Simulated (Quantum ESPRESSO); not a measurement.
**How cutoff, mesh and threshold together moves the magnetism of MnPd**

Wanted: the cheapest choice of cutoff, mesh and threshold together that holds the magnetic results of MnPd.

Main program and level: Quantum ESPRESSO 7.5; PBEsol; plane waves with GBRV 1.5 PBEsol potentials, no spin-orbit coupling (settings of the first rung).

### 1. Set-up

The structure is tetragonal, space group P4/mmm (No. 123). Conventional cell: a = 2.877 Å, b = 2.877 Å, c = 3.585 Å, α = 90.00°, β = 90.00°, γ = 90.00°. Mn has 8 Pd at 2.71 Å and 4 Mn at 2.88 Å nearest. Nearest to Pd lie 8 Mn at 2.71 Å and 4 Pd at 2.88 Å. Farther neighbours are not listed.

The cell comes from the Crystallography Open Database.

### 2. Rung 1, start ferro +

The input, pw.in:

```
&CONTROL
  calculation = 'scf'
  prefix = 'pwscf'
  outdir = './tmp'
  pseudo_dir = './pseudo'
  disk_io = 'nowf'
/
&SYSTEM
  ibrav = 0
  nat = 2
  ntyp = 2
  ecutwfc = 22
  ecutrho = 154
  nbnd = 24
  occupations = 'smearing'
  smearing = 'fd'
  degauss = 0.00999582
  nspin = 2
  starting_magnetization(1) = 0.2333
  starting_magnetization(2) = 0
/
&ELECTRONS
  conv_thr = 2d-06
  electron_maxstep = 150
  mixing_beta = 0.3
/
ATOMIC_SPECIES
Mn     54.9380 mn_pbesol_v1.5.uspp.F.UPF
Pd    106.4200 pd_pbesol_v1.4.uspp.F.UPF
CELL_PARAMETERS bohr
   5.4367420605    0.0000000000    0.0000000000
   0.0000000000    5.4367420605    0.0000000000
   0.0000000000    0.0000000000    6.7746681568
ATOMIC_POSITIONS crystal
Mn      0.0000000000    0.0000000000    0.0000000000
Pd      0.5000000000    0.5000000000    0.5000000000
K_POINTS automatic
4 4 4 0 0 0
```

On the command line:

```console
$ OMP_NUM_THREADS=1 mpirun -n 2 pw.x -nk 2 -in pw.in > pw.out
```

Log:

```text
Program PWSCF v.7.5 starts

     Message from routine setup:
     using ibrav=0 with symmetry is DISCOURAGED, use correct ibrav instead

     K-points division:     npool     =       2
     Subspace diagonalization in iterative solution of the eigenvalue problem:

     bravais-lattice index     =            0
     lattice parameter (alat)  =       5.4367  a.u.
     unit-cell volume          =     200.2468 (a.u.)^3
     number of atoms/cell      =            2
     number of atomic types    =            2
     number of electrons       =        31.00
     number of Kohn-Sham states=           24
     kinetic-energy cutoff     =      22.0000  Ry
     charge density cutoff     =     154.0000  Ry
     scf convergence threshold =      2.0E-06
     mixing beta               =       0.3000
     number of iterations used =            8  plain     mixing
     Exchange-correlation= SLA  PW   PSX  PSC
                           (   1   4  10   8   0   0   0)

     celldm(1)=   5.436742  celldm(2)=   0.000000  celldm(3)=   0.000000
     celldm(4)=   0.000000  celldm(5)=   0.000000  celldm(6)=   0.000000

     crystal axes: (cart. coord. in units of alat)
               a(1) = (   1.000000   0.000000   0.000000 )
               a(2) = (   0.000000   1.000000   0.000000 )
               a(3) = (   0.000000   0.000000   1.246090 )

     reciprocal axes: (cart. coord. in units 2 pi/alat)
               b(1) = (  1.000000  0.000000  0.000000 )
               b(2) = (  0.000000  1.000000  0.000000 )
               b(3) = (  0.000000  0.000000  0.802510 )

     PseudoPot. # 1 for Mn read from file:
     mn_pbesol_v1.5.uspp.F.UPF
     Pseudo is Ultrasoft + core correction, Zval = 15.0

     PseudoPot. # 2 for Pd read from file:
     pd_pbesol_v1.4.uspp.F.UPF
     Pseudo is Ultrasoft + core correction, Zval = 16.0

     atomic species   valence    mass     pseudopotential
     Mn               15.00    54.93800     Mn( 1.00)
     Pd               16.00   106.42000     Pd( 1.00)

     Starting magnetic structure
     atomic species   magnetization
     Mn              0.233
     Pd              0.000

     16 Sym. Ops., with inversion, found

   Cartesian axes

     site n.     atom                  positions (alat units)
         1        Mn     tau(   1) = (   0.0000000   0.0000000   0.0000000  )
         2        Pd     tau(   2) = (   0.5000000   0.5000000   0.6230448  )

     number of k points=    18  Fermi-Dirac smearing, width (Ry)=  0.0100
                       cart. coord. in units 2pi/alat
        k(    1) = (   0.0000000   0.0000000   0.0000000), wk =   0.0156250
        k(    2) = (   0.0000000   0.0000000   0.2006276), wk =   0.0312500
        k(    3) = (   0.0000000   0.0000000  -0.4012552), wk =   0.0156250
        k(    4) = (   0.0000000   0.2500000   0.0000000), wk =   0.0625000
        k(    5) = (   0.0000000   0.2500000   0.2006276), wk =   0.1250000
        [... 13 further k-points ...]

     Dense  grid:     6463 G-vectors     FFT dimensions: (  24,  24,  27)

     Smooth grid:     2777 G-vectors     FFT dimensions: (  18,  18,  24)

     Check: negative core charge=   -0.000051
     Generating pointlists ...
     new r_m :   0.3888 (alat units)  2.1136 (a.u.) for type    1
     new r_m :   0.3888 (alat units)  2.1136 (a.u.) for type    2

     Initial potential from superposition of free atoms

     starting charge      29.9999, renormalised to      31.0000

     negative rho (up, down):  3.902E-02 3.909E-02
     Starting wfcs are   25 randomized atomic wfcs

     Self-consistent Calculation

     iteration #  1     ecut=    22.00 Ry     beta= 0.30
     Davidson diagonalization with overlap
     ethr =  1.00E-02,  avg # of iterations =  3.5

     negative rho (up, down):  3.992E-02 4.000E-02

     total energy              =    -407.43610920 Ry
     estimated scf accuracy    <       5.14707439 Ry

     total magnetization       =     2.58 Bohr mag/cell
     absolute magnetization    =     2.69 Bohr mag/cell

     iteration #  2     ecut=    22.00 Ry     beta= 0.30
     Davidson diagonalization with overlap
     ethr =  1.00E-02,  avg # of iterations =  2.0

     negative rho (up, down):  4.128E-02 4.134E-02

     total energy              =    -408.02318799 Ry
     estimated scf accuracy    <       3.46899809 Ry

     total magnetization       =     2.72 Bohr mag/cell
     absolute magnetization    =     2.76 Bohr mag/cell

     [... further iterations left out ...]

     iteration # 10     ecut=    22.00 Ry     beta= 0.30
     Davidson diagonalization with overlap
     ethr =  8.21E-08,  avg # of iterations =  1.7

     negative rho (up, down):  4.522E-02 4.563E-02

     total energy              =    -408.58981015 Ry
     estimated scf accuracy    <       0.00000385 Ry

     total magnetization       =     4.35 Bohr mag/cell
     absolute magnetization    =     4.41 Bohr mag/cell

     iteration # 11     ecut=    22.00 Ry     beta= 0.30
     Davidson diagonalization with overlap
     ethr =  1.24E-08,  avg # of iterations =  1.2

     negative rho (up, down):  4.523E-02 4.565E-02

     Magnetic moment per site  (integrated on atomic sphere of radius R)
     atom   1 (R=0.389)  charge= 13.5503  magn=  3.8733
     atom   2 (R=0.389)  charge= 14.3487  magn=  0.3345

     End of self-consistent calculation

     [... lines left out ...]
     the Fermi energy is    16.7892 ev

!    total energy              =    -408.58981043 Ry
     estimated scf accuracy    <       0.00000099 Ry
     smearing contrib. (-TS)   =      -0.00597678 Ry
     internal energy E=F+TS    =    -408.58383365 Ry

     The total energy is F=E-TS. E is the sum of the following terms:
     one-electron contribution =    -143.71889004 Ry
     hartree contribution      =      91.38825555 Ry
     xc contribution           =     -57.24081400 Ry
     ewald contribution        =    -299.01238515 Ry

     total magnetization       =     4.35 Bohr mag/cell
     absolute magnetization    =     4.41 Bohr mag/cell

     convergence has been achieved in  11 iterations

=------------------------------------------------------------------------------=
   JOB DONE.
=------------------------------------------------------------------------------=
```

The job ended after 3.7 s (2 MPI ranks of Intel Xeon 6975P-C (Granite Rapids), shared host; peak memory 0.14 GiB).

Spin moment in the atom's sphere by atom:

| atom | spin moment in the atom's sphere (μB) |
| --- | --- |
| Mn1 | 3.87 |
| Pd2 | 0.33 |

This step gave:

```
magnetization : 4.352 μB
final state   : ferromagnetic
```

### 3. Rung 1, start antiferro q=(0,1/2,0) +-

The wavevector q is in fractions of the reciprocal vectors of the crystal's primitive cell, as the cells of these inputs are built from it; moments change sign between cells as cos(2π q·R).

The input, pw.in:

```
&CONTROL
  calculation = 'scf'
  prefix = 'pwscf'
  outdir = './tmp'
  pseudo_dir = './pseudo'
  disk_io = 'nowf'
/
&SYSTEM
  ibrav = 0
  nat = 4
  ntyp = 3
  ecutwfc = 22
  ecutrho = 154
  nbnd = 41
  occupations = 'smearing'
  smearing = 'fd'
  degauss = 0.00999582
  nspin = 2
  starting_magnetization(1) = 0.2333
  starting_magnetization(2) = -0.2333
  starting_magnetization(3) = 0
/
&ELECTRONS
  conv_thr = 4d-06
  electron_maxstep = 150
  mixing_beta = 0.3
/
ATOMIC_SPECIES
Mn1    54.9380 mn_pbesol_v1.5.uspp.F.UPF
Mn2    54.9380 mn_pbesol_v1.5.uspp.F.UPF
Pd    106.4200 pd_pbesol_v1.4.uspp.F.UPF
CELL_PARAMETERS bohr
   5.4367420605    0.0000000000    0.0000000000
   0.0000000000   10.8734841211    0.0000000000
   0.0000000000    0.0000000000    6.7746681568
ATOMIC_POSITIONS crystal
Mn1     0.0000000000    0.0000000000    0.0000000000
Mn2     0.0000000000    0.5000000000    0.0000000000
Pd      0.5000000000    0.2500000000    0.5000000000
Pd      0.5000000000    0.7500000000    0.5000000000
K_POINTS automatic
4 2 4 0 0 0
```

Log:

```text
     [... lines left out ...]
Program PWSCF v.7.5 starts
     [... lines left out ...]
     number of atoms/cell      =            4
     [... lines left out ...]
     number of electrons       =        62.00
     number of Kohn-Sham states=           41
     kinetic-energy cutoff     =      22.0000  Ry
     charge density cutoff     =     154.0000  Ry
     scf convergence threshold =      4.0E-06
     [... lines left out ...]
      8 Sym. Ops., with inversion, found
     [... lines left out ...]
     number of k points=    18  Fermi-Dirac smearing, width (Ry)=  0.0100
     [... lines left out ...]
     iteration # 11     ecut=    22.00 Ry     beta= 0.30
     [... lines left out ...]
     Magnetic moment per site  (integrated on atomic sphere of radius R)
     atom   1 (R=0.389)  charge= 13.5464  magn=  3.8451
     atom   2 (R=0.389)  charge= 13.5468  magn= -3.8450
     atom   3 (R=0.389)  charge= 14.3468  magn= -0.0000
     atom   4 (R=0.389)  charge= 14.3468  magn= -0.0000
     [... lines left out ...]
     the Fermi energy is    16.7477 ev
!    total energy              =    -817.19640406 Ry
     estimated scf accuracy    <       0.00000234 Ry
     smearing contrib. (-TS)   =      -0.00854566 Ry
     [... lines left out ...]
     total magnetization       =     0.00 Bohr mag/cell
     absolute magnetization    =     8.24 Bohr mag/cell
     convergence has been achieved in  11 iterations
```

Elapsed: 8.6 s, on 2 MPI ranks; peak memory 0.18 GiB.

Spin moment in the atom's sphere by atom:

| atom | spin moment in the atom's sphere (μB) |
| --- | --- |
| Mn1 | 3.85 |
| Mn2 | -3.85 |
| Pd3 | 0.00 |
| Pd4 | 0.00 |

Read from the output:

| Quantity | Value |
| --- | --- |
| magnetization | 0 μB |
| final state | antiferromagnetic |

### 4. Rung 2, start ferro +

The input, pw.in:

```
&CONTROL
  calculation = 'scf'
  prefix = 'pwscf'
  outdir = './tmp'
  pseudo_dir = './pseudo'
  disk_io = 'nowf'
/
&SYSTEM
  ibrav = 0
  nat = 2
  ntyp = 2
  ecutwfc = 30
  ecutrho = 210
  nbnd = 24
  occupations = 'smearing'
  smearing = 'fd'
  degauss = 0.00999582
  nspin = 2
  starting_magnetization(1) = 0.2333
  starting_magnetization(2) = 0
/
&ELECTRONS
  conv_thr = 2d-07
  electron_maxstep = 150
  mixing_beta = 0.3
/
ATOMIC_SPECIES
Mn     54.9380 mn_pbesol_v1.5.uspp.F.UPF
Pd    106.4200 pd_pbesol_v1.4.uspp.F.UPF
CELL_PARAMETERS bohr
   5.4367420605    0.0000000000    0.0000000000
   0.0000000000    5.4367420605    0.0000000000
   0.0000000000    0.0000000000    6.7746681568
ATOMIC_POSITIONS crystal
Mn      0.0000000000    0.0000000000    0.0000000000
Pd      0.5000000000    0.5000000000    0.5000000000
K_POINTS automatic
6 6 6 0 0 0
```

Log:

```text
     [... lines left out ...]
Program PWSCF v.7.5 starts
     [... lines left out ...]
     number of atoms/cell      =            2
     [... lines left out ...]
     number of electrons       =        31.00
     number of Kohn-Sham states=           24
     kinetic-energy cutoff     =      30.0000  Ry
     charge density cutoff     =     210.0000  Ry
     scf convergence threshold =      2.0E-07
     [... lines left out ...]
     16 Sym. Ops., with inversion, found
     [... lines left out ...]
     number of k points=    40  Fermi-Dirac smearing, width (Ry)=  0.0100
     [... lines left out ...]
     iteration # 12     ecut=    30.00 Ry     beta= 0.30
     [... lines left out ...]
     Magnetic moment per site  (integrated on atomic sphere of radius R)
     atom   1 (R=0.389)  charge= 13.5453  magn=  3.8591
     atom   2 (R=0.389)  charge= 14.3749  magn=  0.3574
     [... lines left out ...]
     the Fermi energy is    16.7181 ev
!    total energy              =    -409.68603122 Ry
     estimated scf accuracy    <       0.00000001 Ry
     smearing contrib. (-TS)   =      -0.00568438 Ry
     [... lines left out ...]
     total magnetization       =     4.35 Bohr mag/cell
     absolute magnetization    =     4.41 Bohr mag/cell
     convergence has been achieved in  12 iterations
```

Elapsed: 5.7 s, on 2 MPI ranks; peak memory 0.16 GiB; 11 s of CPU time.

Read from the output:

- magnetization: 4.348 μB
- final state: ferromagnetic
- largest moment: 3.859 μB

### 5. Rung 2, start antiferro q=(0,1/2,0) +-

The input, pw.in:

```
&CONTROL
  calculation = 'scf'
  prefix = 'pwscf'
  outdir = './tmp'
  pseudo_dir = './pseudo'
  disk_io = 'nowf'
/
&SYSTEM
  ibrav = 0
  nat = 4
  ntyp = 3
  ecutwfc = 30
  ecutrho = 210
  nbnd = 41
  occupations = 'smearing'
  smearing = 'fd'
  degauss = 0.00999582
  nspin = 2
  starting_magnetization(1) = 0.2333
  starting_magnetization(2) = -0.2333
  starting_magnetization(3) = 0
/
&ELECTRONS
  conv_thr = 4d-07
  electron_maxstep = 150
  mixing_beta = 0.3
/
ATOMIC_SPECIES
Mn1    54.9380 mn_pbesol_v1.5.uspp.F.UPF
Mn2    54.9380 mn_pbesol_v1.5.uspp.F.UPF
Pd    106.4200 pd_pbesol_v1.4.uspp.F.UPF
CELL_PARAMETERS bohr
   5.4367420605    0.0000000000    0.0000000000
   0.0000000000   10.8734841211    0.0000000000
   0.0000000000    0.0000000000    6.7746681568
ATOMIC_POSITIONS crystal
Mn1     0.0000000000    0.0000000000    0.0000000000
Mn2     0.0000000000    0.5000000000    0.0000000000
Pd      0.5000000000    0.2500000000    0.5000000000
Pd      0.5000000000    0.7500000000    0.5000000000
K_POINTS automatic
6 3 6 0 0 0
```

Log:

```text
     [... lines left out ...]
Program PWSCF v.7.5 starts
     [... lines left out ...]
     number of atoms/cell      =            4
     [... lines left out ...]
     number of electrons       =        62.00
     number of Kohn-Sham states=           41
     kinetic-energy cutoff     =      30.0000  Ry
     charge density cutoff     =     210.0000  Ry
     scf convergence threshold =      4.0E-07
     [... lines left out ...]
      8 Sym. Ops., with inversion, found
     [... lines left out ...]
     number of k points=    32  Fermi-Dirac smearing, width (Ry)=  0.0100
     [... lines left out ...]
     iteration # 12     ecut=    30.00 Ry     beta= 0.30
     [... lines left out ...]
     Magnetic moment per site  (integrated on atomic sphere of radius R)
     atom   1 (R=0.389)  charge= 13.5430  magn=  3.8176
     atom   2 (R=0.389)  charge= 13.5432  magn= -3.8176
     atom   3 (R=0.389)  charge= 14.3723  magn=  0.0000
     atom   4 (R=0.389)  charge= 14.3723  magn=  0.0000
     [... lines left out ...]
     the Fermi energy is    16.7057 ev
!    total energy              =    -819.39179020 Ry
     estimated scf accuracy    <       0.00000005 Ry
     smearing contrib. (-TS)   =      -0.00838734 Ry
     [... lines left out ...]
     total magnetization       =     0.00 Bohr mag/cell
     absolute magnetization    =     8.19 Bohr mag/cell
     convergence has been achieved in  12 iterations
```

Run time: 16 s. Hardware: 2 MPI ranks; peak memory 0.24 GiB.

This step gave:

```yaml
magnetization: 0 μB
final_state: antiferromagnetic
largest_moment: 3.818 μB
```

### 6. Rung 3, start ferro +

The input, pw.in:

```
&CONTROL
  calculation = 'scf'
  prefix = 'pwscf'
  outdir = './tmp'
  pseudo_dir = './pseudo'
  disk_io = 'nowf'
/
&SYSTEM
  ibrav = 0
  nat = 2
  ntyp = 2
  ecutwfc = 40
  ecutrho = 280
  nbnd = 24
  occupations = 'smearing'
  smearing = 'fd'
  degauss = 0.00999582
  nspin = 2
  starting_magnetization(1) = 0.2333
  starting_magnetization(2) = 0
/
&ELECTRONS
  conv_thr = 4d-09
  electron_maxstep = 150
  mixing_beta = 0.3
/
ATOMIC_SPECIES
Mn     54.9380 mn_pbesol_v1.5.uspp.F.UPF
Pd    106.4200 pd_pbesol_v1.4.uspp.F.UPF
CELL_PARAMETERS bohr
   5.4367420605    0.0000000000    0.0000000000
   0.0000000000    5.4367420605    0.0000000000
   0.0000000000    0.0000000000    6.7746681568
ATOMIC_POSITIONS crystal
Mn      0.0000000000    0.0000000000    0.0000000000
Pd      0.5000000000    0.5000000000    0.5000000000
K_POINTS automatic
10 10 10 0 0 0
```

Log:

```text
     [... lines left out ...]
Program PWSCF v.7.5 starts
     [... lines left out ...]
     number of atoms/cell      =            2
     [... lines left out ...]
     number of electrons       =        31.00
     number of Kohn-Sham states=           24
     kinetic-energy cutoff     =      40.0000  Ry
     charge density cutoff     =     280.0000  Ry
     scf convergence threshold =      4.0E-09
     [... lines left out ...]
     16 Sym. Ops., with inversion, found
     [... lines left out ...]
     number of k points=   126  Fermi-Dirac smearing, width (Ry)=  0.0100
     [... lines left out ...]
     iteration # 13     ecut=    40.00 Ry     beta= 0.30
     [... lines left out ...]
     Magnetic moment per site  (integrated on atomic sphere of radius R)
     atom   1 (R=0.389)  charge= 13.5416  magn=  3.8632
     atom   2 (R=0.389)  charge= 14.3814  magn=  0.3517
     [... lines left out ...]
     the Fermi energy is    16.7017 ev
!    total energy              =    -409.73339693 Ry
     estimated scf accuracy    <          1.5E-09 Ry
     smearing contrib. (-TS)   =      -0.00466602 Ry
     [... lines left out ...]
     total magnetization       =     4.34 Bohr mag/cell
     absolute magnetization    =     4.41 Bohr mag/cell
     convergence has been achieved in  13 iterations
```

Wall time 32 s (2 MPI ranks); peak memory 0.25 GiB.

Numbers from this step:

- magnetization: 4.337 μB
- final state: ferromagnetic
- largest moment: 3.863 μB

### 7. Rung 3, start antiferro q=(0,1/2,0) +-

The input, pw.in:

```
&CONTROL
  calculation = 'scf'
  prefix = 'pwscf'
  outdir = './tmp'
  pseudo_dir = './pseudo'
  disk_io = 'nowf'
/
&SYSTEM
  ibrav = 0
  nat = 4
  ntyp = 3
  ecutwfc = 40
  ecutrho = 280
  nbnd = 41
  occupations = 'smearing'
  smearing = 'fd'
  degauss = 0.00999582
  nspin = 2
  starting_magnetization(1) = 0.2333
  starting_magnetization(2) = -0.2333
  starting_magnetization(3) = 0
/
&ELECTRONS
  conv_thr = 8d-09
  electron_maxstep = 150
  mixing_beta = 0.3
/
ATOMIC_SPECIES
Mn1    54.9380 mn_pbesol_v1.5.uspp.F.UPF
Mn2    54.9380 mn_pbesol_v1.5.uspp.F.UPF
Pd    106.4200 pd_pbesol_v1.4.uspp.F.UPF
CELL_PARAMETERS bohr
   5.4367420605    0.0000000000    0.0000000000
   0.0000000000   10.8734841211    0.0000000000
   0.0000000000    0.0000000000    6.7746681568
ATOMIC_POSITIONS crystal
Mn1     0.0000000000    0.0000000000    0.0000000000
Mn2     0.0000000000    0.5000000000    0.0000000000
Pd      0.5000000000    0.2500000000    0.5000000000
Pd      0.5000000000    0.7500000000    0.5000000000
K_POINTS automatic
10 5 10 0 0 0
```

Log:

```text
     [... lines left out ...]
Program PWSCF v.7.5 starts
     [... lines left out ...]
     number of atoms/cell      =            4
     [... lines left out ...]
     number of electrons       =        62.00
     number of Kohn-Sham states=           41
     kinetic-energy cutoff     =      40.0000  Ry
     charge density cutoff     =     280.0000  Ry
     scf convergence threshold =      8.0E-09
     [... lines left out ...]
      8 Sym. Ops., with inversion, found
     [... lines left out ...]
     number of k points=   108  Fermi-Dirac smearing, width (Ry)=  0.0100
     [... lines left out ...]
     iteration # 14     ecut=    40.00 Ry     beta= 0.30
     [... lines left out ...]
     Magnetic moment per site  (integrated on atomic sphere of radius R)
     atom   1 (R=0.389)  charge= 13.5397  magn=  3.8266
     atom   2 (R=0.389)  charge= 13.5397  magn= -3.8266
     atom   3 (R=0.389)  charge= 14.3791  magn=  0.0000
     atom   4 (R=0.389)  charge= 14.3791  magn=  0.0000
     [... lines left out ...]
     the Fermi energy is    16.6658 ev
!    total energy              =    -819.48455797 Ry
     estimated scf accuracy    <          1.3E-09 Ry
     smearing contrib. (-TS)   =      -0.00837507 Ry
     [... lines left out ...]
     total magnetization       =    -0.00 Bohr mag/cell
     absolute magnetization    =     8.21 Bohr mag/cell
     convergence has been achieved in  14 iterations
```

Elapsed: 1.8 min, on 2 MPI ranks; peak memory 0.48 GiB.

Read from the output:

```
magnetization  : 0 μB
final state    : antiferromagnetic
largest moment : 3.827 μB
```

(Part 1 of 2 ends here.)

[Logs and program files are shortened in this print: banners, set-up blocks, solver, clock and traceback lines can be left out without a mark of their own.]

[Logs are printed without paths, hosts, clocks, repeated set-up lines and the standing remarks that a program may print on its own settings, such as how far it seeks lower states.]

[Hosts, paths, dates, database ids (printed as entryN), source tags and the programs' standing remarks are cut or masked in the printed files.]

[Where a cell is said to come from a database of computed structures, the database is the Materials Project.]
